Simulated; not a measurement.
# PbO (Massicot): a sound gap and some common mistakes

Aim: a reference run on PbO (Massicot), then inputs with one mistake each.

Program: an electronic-structure code. Level of theory: DFT, r2SCAN, plane waves, PAW; PAW set soft_1. Results are calculated unless marked as measured.

**1. The starting structure**

The structure is orthorhombic, space group Pbcm (No. 57). Conventional cell: a = 5.893 Å, b = 5.490 Å, c = 4.753 Å, α = 90.00°, β = 90.00°, γ = 90.00°. Pb has 4 O at 2.22 to 2.48 Å nearest. Nearest to O lie 4 Pb at 2.22 to 2.48 Å. Farther neighbours and most contacts between anions are not listed.

The cell and positions come from the Crystallography Open Database and are kept as given unless a step says otherwise. Spin-orbit coupling is left out unless a step names it.

**2. The sound run: r2SCAN bands**

Levels along a band path, at the cheap level, show where the edges lie and whether the meshes to come will hold them.

Contents of input.yaml:

```yaml
crystal:
  lattice:
    - [5.8931, 0.0, 0.0]
    - [0.0, 5.4904, 0.0]
    - [0.0, 0.0, 4.7528]
  atoms:
    - { symbol: Pb, position: [0.2297, 0.9884, 0.25] }
    - { symbol: Pb, position: [0.7703, 0.0116, 0.75] }
    - { symbol: Pb, position: [0.2297, 0.5116, 0.75] }
    - { symbol: Pb, position: [0.7703, 0.4884, 0.25] }
    - { symbol: O, position: [0.8653, 0.0917, 0.25] }
    - { symbol: O, position: [0.1347, 0.9083, 0.75] }
    - { symbol: O, position: [0.8653, 0.4083, 0.75] }
    - { symbol: O, position: [0.1347, 0.5917, 0.25] }
kpoints:
  mp_grid: { grid: [4, 4, 6] }
  band_path:
    path:
      - [[0.0, 0.0, 0.0], [0.5, 0.0, 0.0], [0.5, 0.5, 0.0], [0.0, 0.5, 0.0], [0.0, 0.0, 0.0], [0.0, 0.0, 0.5], [0.5, 0.0, 0.5], [0.5, 0.5, 0.5], [0.0, 0.5, 0.5], [0.0, 0.0, 0.5]]
      - [[0.5, 0.0, 0.0], [0.5, 0.0, 0.5]]
      - [[0.0, 0.5, 0.0], [0.0, 0.5, 0.5]]
      - [[0.5, 0.5, 0.0], [0.5, 0.5, 0.5]]
    npoints: 10
hamiltonian:
  xc: r2scan
  pseudopotentials: { kind: paw, paw: { folder: soft_1 } }
scf:
  occupations: { method: fermi_dirac, width: 0.02 }
  n_extra_bands: 6
output:
  eigenvalues: true
```

On the command line:

```console
> dft run input.yaml --threads 24 --pin off --max-ram 82944MiB --backend cuda --events-out ev --progress --plain --runs-dir out --devices 1 --max-vram 78GiB
```

Numbers of over 12 decimals in the logs are rounded to 6 here.

What it wrote:

```text
scf.n_extra_bands = 6 over 40 filled bands (N_el = 80.0): the run solves 46 bands
GPUs: using 1 of 1 available (devices: 1).
Engine: dft, aarch64-unknown-linux-gnu
Pseudopotentials: kind: paw
Pseudopotential: Pb, paw, valence charge 14, recommended cutoff 500 eV (meta_gga), soft_1/Pb.paw
Pseudopotential: O, paw, valence charge 6, recommended cutoff 500 eV (meta_gga), soft_1/O.paw
Functional definition: r2SCAN
  parameter k0 = 0.174
  parameter k1 = 0.065
  parameter a1 = 4.9479
  exchange = r2scan_x(k0 = k0, k1 = k1, a1 = a1)
  correlation = r2scan_c
concurrent solve slots: 18 of 24 are kept, ahead of what memory takes: no pass of the eigensolver takes more rounds on 18
device memory: the entry about to start is reckoned to put 11.1 GiB on a device that reports 150.1 GiB free (of which the cap on the GPU budget leaves the run 78.0 GiB)
GPU FFT provider: cuFFT
GPU libraries: cuBLAS 13.8.1, cuFFT 12.4.0, cuSOLVER 12.3.2
GPU matrix products: emulated (plane waves: as basis.precision tells), large ones in fixed point in workspaces of 1.00 GiB
Crystal: 8 atoms, lattice volume = 153.779 Å³
Basis set: ecut = 500 eV, 3869 PW (Γ), exchange–correlation on 180×180×144 points (64 copies of the dense FFT grid, shifted against one another)
Bands: 46, of which v1, the nominal top of the filled ones, is band 40 counted from 1 (39 counted from 0)
Symmetry: 8 space group operations
Space group: Pbcm (ITA 57), of the structure as read, at distance tolerance 5.4e-5 Å
k-points: 36 of 96
Non-local potential: Pb, projectors of the file, l = 0: 2, l = 1: 2, l = 2: 2, l = 3: 1
Non-local potential: O, projectors of the file, l = 0: 2, l = 1: 2, l = 2: 1
PAW form: soft (Blöchl's): semilocal exchange-correlation on the pseudo side does not see the compensation charge
PAW frozen core: Pb, regenerated for the run's functional (the file was generated under x = pbe(κ = 0.804, μ = 0.219515), c = pbe(β = 0.066725))
PAW frozen core: O, regenerated for the run's functional (the file was generated under x = pbe(κ = 0.804, μ = 0.219515), c = pbe(β = 0.066725))
PAW one-centre angular grid: Pb, 590 points (default); XC on 160 Gauss nodes
PAW one-centre angular grid: O, 302 points (default); XC on 160 Gauss nodes
Initial density: superposition of atomic densities (chi_scale 0.1, normalization cell, long waves kept (reshape's long-wave potential 0.22 eV rms))
Initial wavefunctions: pseudopotential atomic-orbital guess
GPU buffer pool allocated for 72900 grid points (all kernels)
GPU transforms: local potential and band sums: pruned to the plane-wave sphere, on 45×45×36
Functional: x = r2scan, c = r2scan; τ floored in thin density (d = 2e-4 eV/Å³)
SCF iter   1: F=—  HF=-49965.749984 eV  |F-HF|=—  |Δ(HF+E_count)|=         —  Δρ=4.99e-2  dr2=4.33e0  dr2_τ=4.09e-1  ethr=3.10e-3  ⟨swp⟩=7.2  Hψ=6728  notcnv=0
preconditioner: auto → Resta (q_TF=auto, 2.447 Å⁻¹)  ε∞=3.8  [insulator: Δε(μ)=2.766 eV  Ē_g=15.925 eV  σ=0.020 eV  W_gap=1.00  n_scr=34 (ndim 8)  ℏωp=26.8 eV  f_vac=0.000  D(μ)=0.00/eV (n_scr^D=0)  ε∞_Penn≈3.8]
SCF iter   2: F=—  HF=-49965.316228 eV  |F-HF|=—  |Δ(HF+E_count)|=   4.34e-1  Δρ=2.78e-2  dr2=7.87e-1  dr2_τ=1.13e-1  ethr=3.10e-3  ⟨swp⟩=2.3  Hψ=3554  notcnv=0  defer=63
SCF iter   3: F=—  HF=-49965.410572 eV  |F-HF|=—  |Δ(HF+E_count)|=   9.43e-2  Δρ=1.17e-2  dr2=2.38e-1  dr2_τ=1.63e-2  ethr=9.84e-4  ⟨swp⟩=3.2  Hψ=3062  notcnv=0  defer=63
SCF iter   4: F=—  HF=-49965.428171 eV  |F-HF|=—  |Δ(HF+E_count)|=   1.76e-2  Δρ=3.28e-3  dr2=1.06e-2  dr2_τ=9.33e-4  ethr=2.97e-4  ⟨swp⟩=2.9  Hψ=3434  notcnv=0  defer=63
SCF iter   5: F=—  HF=-49965.434215 eV  |F-HF|=—  |Δ(HF+E_count)|=   6.04e-3  Δρ=5.43e-4  dr2=3.38e-4  dr2_τ=1.87e-5  ethr=1.32e-5  ⟨swp⟩=2.4  Hψ=2475  notcnv=0  defer=63
SCF iter   6: F=—  HF=-49965.434570 eV  |F-HF|=—  |Δ(HF+E_count)|=   3.54e-4  Δρ=1.06e-4  dr2=1.93e-5  dr2_τ=2.09e-6  ethr=4.22e-7  ⟨swp⟩=2.1  Hψ=2581  notcnv=0  defer=63
SCF iter   7: F=—  HF=-49965.434693 eV  |F-HF|=—  |Δ(HF+E_count)|=   1.24e-4  Δρ=3.14e-5  dr2=1.04e-6  dr2_τ=7.98e-8  ethr=2.41e-8  ⟨swp⟩=2.0  Hψ=2889  notcnv=0  defer=63
SCF iter   8: F=-49965.434695 eV  HF=-49965.434695 eV  |F-HF|=5.95e-9  |Δ(HF+E_count)|=   1.41e-6  Δρ=5.79e-6  dr2=7.31e-8  dr2_τ=4.33e-9  ethr=1.25e-10  ⟨swp⟩=10.5  Hψ=6840  notcnv=0
SCF 1 converged in 8 iterations: F = -49965.434695 eV  dr2 = 7.31e-8
[...]
device memory: the entry about to start is reckoned to put 10.6 GiB on a device that reports 150.1 GiB free (of which the cap on the GPU budget leaves the run 78.0 GiB)
NSCF: frozen V_eff on 124 k-points, pencils in batches of 32, up to order 204
SCF converged after 8 iterations
Free energy (F): -49965.434695 eV
Harris-Foulkes:  -49965.434695 eV  (|F-HF|=5.95e-9)
Internal energy: -49965.434695 eV  (E = F + TS)
E sigma→0 (E₀):  -49965.434695 eV
Fermi energy:    9.423879 eV
--- Per-component energies (eV) ---
  E_band       = -218.811349
  E_kinetic    = 1849.627646
  E_local      = -5967.464361  (includes V_loc(G=0)·N_el)
  E_nonlocal   = 1435.759956
  E_hartree    = 2348.475642
  E_xc         = -1058.815658
  E_vxc        = -1014.484188  (∫ρ·V_xc dr)
  E_paw        = -42341.213559  (= ΣΔE_a)
  E_vpaw       = -1288.594066  (= ΣTr[D̂ρ^β])
  E_aug_tail   = 0.000994  (compensation charges beyond the density's cutoff)
  E_vtau       = 69.399628  (kinetic-family band-sum trace: ∫τ·v_τ [+ j·A + Jᵃ·Aᵃ] dr)
  E_ewald      = -6235.538797
  E_core_change = 3.733443  (= ΣΔE_core)
  E_smearing   = -0.000000  (= −TS)
  E_closure    = 0.000000  (closes the sum)
  Σ components = -49965.434695   (vs F -49965.434695, Δ=0.00e0)
--- Band table (eV; the first three rows and the last of 36) ---
  k-point 0: bands = [... 36 lower, 6.8545, 6.8904, 7.7827, 8.1634, 11.9479, 12.5363, 13.1837, 14.0113, ... 2 higher]
  k-point 1: bands = [... 36 lower, 6.8232, 7.3083, 7.5831, 8.1574, 12.0156, 12.7209, 13.0503, 13.9563, ... 2 higher]
  k-point 2: bands = [... 36 lower, 7.1502, 7.2018, 7.6454, 8.1264, 12.2618, 13.0593, 13.2641, 13.4119, ... 2 higher]
  k-point 35: bands = [... 36 lower, 7.6189, 7.6189, 7.6189, 7.6189, 11.0736, 11.0736, 11.0736, 11.0736, ... 2 higher]
```

Run time: 3.1 s. Hardware: 1 × NVIDIA GB200 (shared by 2 runs) with 24 threads of Arm Neoverse V2, shared host; peak memory 1.1 GiB.

Numbers from this step:

* filled bands: 40
* gap: 2.510 eV
* valence top at: Γ
* conduction bottom at: k = (0.500, 0.500, 0.350)
* least direct gap: 2.798 eV

The gap is indirect, with the least direct gap 0.29 eV higher.

**3. Faulty input 1**

input.yaml, the sections that differ from step 2:

```yaml
kpoints:
  mp_grid: { grid: [4, 4, 6] }
  band_path:
    path:
      - [0.0, 0.0, 0.0]
      - [0.5, 0.0, 0.0]
      - [0.5, 0.5, 0.0]
      - [0.0, 0.5, 0.0]
      - [0.0, 0.0, 0.5]
      - [0.5, 0.0, 0.5]
      - [0.5, 0.5, 0.5]
      - [0.0, 0.5, 0.5]
      - [0.5, 0.5, 0.35]
    npoints: 1
scf:
  occupations: { method: fermi_dirac, width: 0.05 }
  n_extra_bands: 6
  max_iter: 60
total_charge: 2
# crystal, hamiltonian, output: as in step 2
```

What it wrote:

```text
[...]
GPUs: using 1 of 1 available (devices: 1).
[...]
GPU FFT provider: cuFFT
GPU libraries: cuBLAS 13.8.1, cuFFT 12.4.0, cuSOLVER 12.3.2
[...]
Crystal: 8 atoms, lattice volume = 153.779 Å³
Basis set: ecut = 500 eV, 3869 PW (Γ), exchange–correlation on 180×180×144 points (64 copies of the dense FFT grid, shifted against one another)
Bands: 45, of which v1, the nominal top of the filled ones, is band 39 counted from 1 (38 counted from 0)
[... 1 set-up line left out ...]
[...]
k-points: 36 of 96
[...]
GPU buffer pool allocated for 72900 grid points (all kernels)
[...]
SCF iter   1: F=—  HF=-49984.970860 eV  |F-HF|=—  |Δ(HF+E_count)|=         —  Δρ=8.61e-2  dr2=1.30e1  dr2_τ=5.57e-1  ethr=3.10e-3  ⟨swp⟩=6.3  Hψ=6358  notcnv=0  defer=1
[...]
SCF iter  10: F=-49981.163393 eV  HF=-49981.163393 eV  |F-HF|=2.76e-8  |Δ(HF+E_count)|=   4.09e-7  Δρ=6.68e-6  dr2=9.80e-8  dr2_τ=3.27e-9  ethr=1.28e-10  ⟨swp⟩=10.2  Hψ=7511  notcnv=0
SCF 1 converged in 10 iterations: F = -49981.163393 eV  dr2 = 9.80e-8
[...]
NSCF: frozen V_eff on 9 k-points
SCF converged after 10 iterations
Free energy (F): -49981.163393 eV
[...]
Internal energy: -49981.094145 eV  (E = F + TS)
E sigma→0 (E₀):  -49981.128769 eV
Entropy (-TS):   -0.069248 eV (-8.656 meV/atom)
Fermi energy:    7.598475 eV
[...]
--- Band table (eV; the first three rows and the last of 36) ---
  k-point 0: bands = [... 35 lower, 5.8944, 6.4288, 6.7644, 7.5126, 7.8634, 12.0918, 12.5485, 13.3278, ... 2 higher]
  k-point 1: bands = [... 35 lower, 5.9044, 6.7482, 6.8579, 7.3419, 7.8698, 12.1733, 12.7352, 13.1724, ... 2 higher]
  k-point 2: bands = [... 35 lower, 6.2497, 6.9672, 7.0676, 7.2138, 7.8669, 12.4531, 13.1532, 13.2771, ... 2 higher]
  k-point 35: bands = [... 35 lower, 6.3081, 7.4390, 7.4390, 7.4390, 7.4390, 11.1743, 11.1743, 11.1743, ... 2 higher]
```

The job ended after 1.7 s (1 × NVIDIA GB200 (shared by 2 runs) with 24 threads; peak memory 1.2 GiB).

It printed:

* Fermi energy: 7.598 eV
* gap: -0.5328 eV
* least direct gap: 0 eV

**Question.** What is wrong here?

The run ended normally, though the input holds a fault or crude settings.

The fault: a charged cell. The added or removed charge fills or empties states, and the cell is no longer the neutral crystal; it is another system. The gap by band count reads -0.53 eV (the bands overlap) against 2.51 eV.

**4. Faulty input 2**

input.yaml, as its differences from that of step 3:

```diff
@@ -32,3 +32,3 @@
 scf:
-  occupations: { method: fermi_dirac, width: 0.05 }
+  occupations: { method: fermi_dirac, width: 0.02 }
   n_extra_bands: 6
@@ -37,2 +37,3 @@
   eigenvalues: true
-total_charge: 2
+basis:
+  ecutwfc: 100
```

What it wrote:

```text
Warning: basis.ecutwfc = 100 eV is below the records' recommended 500 eV, and the density's cutoff is lower with it unless basis.ecutrho_ratio is high enough to keep the records' density cutoff: compare with a run at a higher cutoff
[...]
GPUs: using 1 of 1 available (devices: 1).
[...]
GPU FFT provider: cuFFT
GPU libraries: cuBLAS 13.8.1, cuFFT 12.4.0, cuSOLVER 12.3.2
[...]
Crystal: 8 atoms, lattice volume = 153.779 Å³
Basis set: ecut = 100 eV, 347 PW (Γ), exchange–correlation on 80×72×64 points (64 copies of the dense FFT grid, shifted against one another)
Bands: 46, of which v1, the nominal top of the filled ones, is band 40 counted from 1 (39 counted from 0)
[... 1 set-up line left out ...]
[...]
k-points: 36 of 96
[...]
GPU buffer pool allocated for 5760 grid points (all kernels)
GPU transforms: local potential: pruned to the plane-wave sphere, on 20×18×15; band sums: pruned to the plane-wave sphere, on 20×18×16
[...]
SCF iter   1: F=—  HF=-49338.668726 eV  |F-HF|=—  |Δ(HF+E_count)|=         —  Δρ=6.20e-1  dr2=4.66e2  dr2_τ=2.00e1  ethr=3.10e-3  ⟨swp⟩=8.1  Hψ=7837  notcnv=0
[...]
SCF iter   9: F=-49120.213585 eV  HF=-49120.213585 eV  |F-HF|=3.70e-8  |Δ(HF+E_count)|=   1.91e-7  Δρ=4.63e-6  dr2=5.61e-8  dr2_τ=2.12e-9  ethr=1.25e-10  ⟨swp⟩=9.2  Hψ=5431  notcnv=0
SCF 1 converged in 9 iterations: F = -49120.213585 eV  dr2 = 5.61e-8
[...]
SCF converged after 9 iterations
Free energy (F): -49120.213585 eV
[...]
Internal energy: -49120.213585 eV  (E = F + TS)
E sigma→0 (E₀):  -49120.213585 eV
Fermi energy:    11.898058 eV
[...]
--- Band table (eV; the first three rows and the last of 36) ---
  k-point 0: bands = [... 36 lower, 9.5624, 10.2646, 10.4122, 10.4516, 14.7451, 14.7815, 16.9160, 17.0346, ... 2 higher]
  k-point 1: bands = [... 36 lower, 10.0739, 10.0890, 10.3805, 10.7762, 14.7914, 14.9237, 15.9581, 16.6994, ... 2 higher]
  k-point 2: bands = [... 36 lower, 10.0260, 10.0624, 10.1853, 10.9244, 14.8629, 15.1679, 15.3417, 15.8727, ... 2 higher]
  k-point 35: bands = [... 36 lower, 10.5077, 10.5077, 10.5077, 10.5077, 13.2844, 13.2844, 13.2844, 13.2844, ... 2 higher]
```

Elapsed: 1.3 s, on 1 × NVIDIA GB200 (shared by 2 runs) with 24 threads; peak memory 1.1 GiB; 5.2 s of CPU time.

It printed:

| Quantity | Value |
| --- | --- |
| Fermi energy | 11.90 eV |
| gap | 1.359 eV |
| least direct gap | 2.018 eV |

What is wrong here?

The run ended normally, though the input holds a fault or crude settings.

The fault: cutoff far too low. The basis can't hold the pseudo-orbitals, so levels and energy are far off. The gap by band count reads 1.36 eV against 2.51 eV.

**5. Faulty input 3**

input.yaml, the sections that differ from step 4:

```yaml
kpoints:
  mp_grid: { grid: [3, 3, 3] }
scf:
  occupations: { method: fermi_dirac, width: 0.02 }
  n_extra_bands: 6
# crystal, hamiltonian, output: as in step 4
# basis: removed
```

What it wrote:

```text
[...]
GPUs: using 1 of 1 available (devices: 1).
[...]
GPU FFT provider: cuFFT
GPU libraries: cuBLAS 13.8.1, cuFFT 12.4.0, cuSOLVER 12.3.2
[...]
Crystal: 8 atoms, lattice volume = 153.779 Å³
Basis set: ecut = 500 eV, 3869 PW (Γ), exchange–correlation on 180×180×144 points (64 copies of the dense FFT grid, shifted against one another)
Bands: 46, of which v1, the nominal top of the filled ones, is band 40 counted from 1 (39 counted from 0)
[... 1 set-up line left out ...]
[...]
k-points: 8 of 27
[...]
GPU buffer pool allocated for 72900 grid points (all kernels)
[...]
SCF iter   1: F=—  HF=-49965.725934 eV  |F-HF|=—  |Δ(HF+E_count)|=         —  Δρ=5.02e-2  dr2=4.37e0  dr2_τ=4.14e-1  ethr=3.10e-3  ⟨swp⟩=7.5  Hψ=1509  notcnv=0
[...]
SCF iter   8: F=-49965.404055 eV  HF=-49965.404055 eV  |F-HF|=4.53e-9  |Δ(HF+E_count)|=   1.33e-6  Δρ=5.61e-6  dr2=6.90e-8  dr2_τ=3.98e-9  ethr=1.25e-10  ⟨swp⟩=10.4  Hψ=1503  notcnv=0
SCF 1 converged in 8 iterations: F = -49965.404055 eV  dr2 = 6.90e-8
[...]
SCF converged after 8 iterations
Free energy (F): -49965.404055 eV
[...]
Internal energy: -49965.404055 eV  (E = F + TS)
E sigma→0 (E₀):  -49965.404055 eV
Fermi energy:    9.589456 eV
[...]
--- Band table (eV; the first three rows and the last of 8) ---
  k-point 0: bands = [... 36 lower, 6.8648, 6.8945, 7.7886, 8.1696, 11.9501, 12.5407, 13.1866, 14.0140, ... 2 higher]
  k-point 1: bands = [... 36 lower, 7.1557, 7.2074, 7.6549, 8.1325, 12.2634, 13.0624, 13.2683, 13.4134, ... 2 higher]
  k-point 2: bands = [... 36 lower, 6.7412, 7.1865, 8.0039, 8.0393, 12.5090, 12.9437, 13.1080, 13.4157, ... 2 higher]
  k-point 7: bands = [... 36 lower, 7.2977, 7.5153, 7.7622, 7.9450, 11.0450, 11.2700, 11.6934, 12.5395, ... 2 higher]
```

Elapsed: 0.88 s, on 1 × NVIDIA GB200 (shared by 2 runs) with 24 threads; peak memory 1.1 GiB.

It printed:

| Item | Value |
| --- | --- |
| Fermi energy | 9.589 eV |
| gap | 2.875 eV |
| least direct gap | 3.100 eV |

Q: What is wrong here?

The run ended normally, though the input holds a fault or crude settings.

The fault: gap read off a coarse mesh, no band path. The gap is then the least over a few points, which may miss the edges; the density is rough too. The gap by band count reads 2.88 eV against 2.51 eV.

**6. Outcome**

```yaml
sound_run: gap 2.51 eV
a_charged_cell: converged, gap -0.53 eV
cutoff_far_too_low: converged, gap 1.36 eV
gap_read_off_a_coarse_mesh_no_band_path: converged, gap 2.88 eV
```

In words: 3 of the 3 faulty inputs ran to the end and printed a gap: a normal exit is no proof of a sound input, and warnings, forces and pressure in the log are worth a look.

[Paths, hosts, dates, memory and timing lines, banners, echoed tables and standing remarks are left out of the program output.]

[Logs are printed without paths, hosts, clocks, repeated set-up lines and the standing remarks that a program may print on its own settings, such as how far it seeks lower states.]

[Runs of the session that timed out or met a known fault of the program may be left out.]

[Cells called generated may have been cut or substituted from an entry of the Crystallography Open Database or the Materials Project.]

[Hosts, paths, dates, database ids (printed as entryN), source tags and the programs' standing remarks are cut or masked in the printed files.]
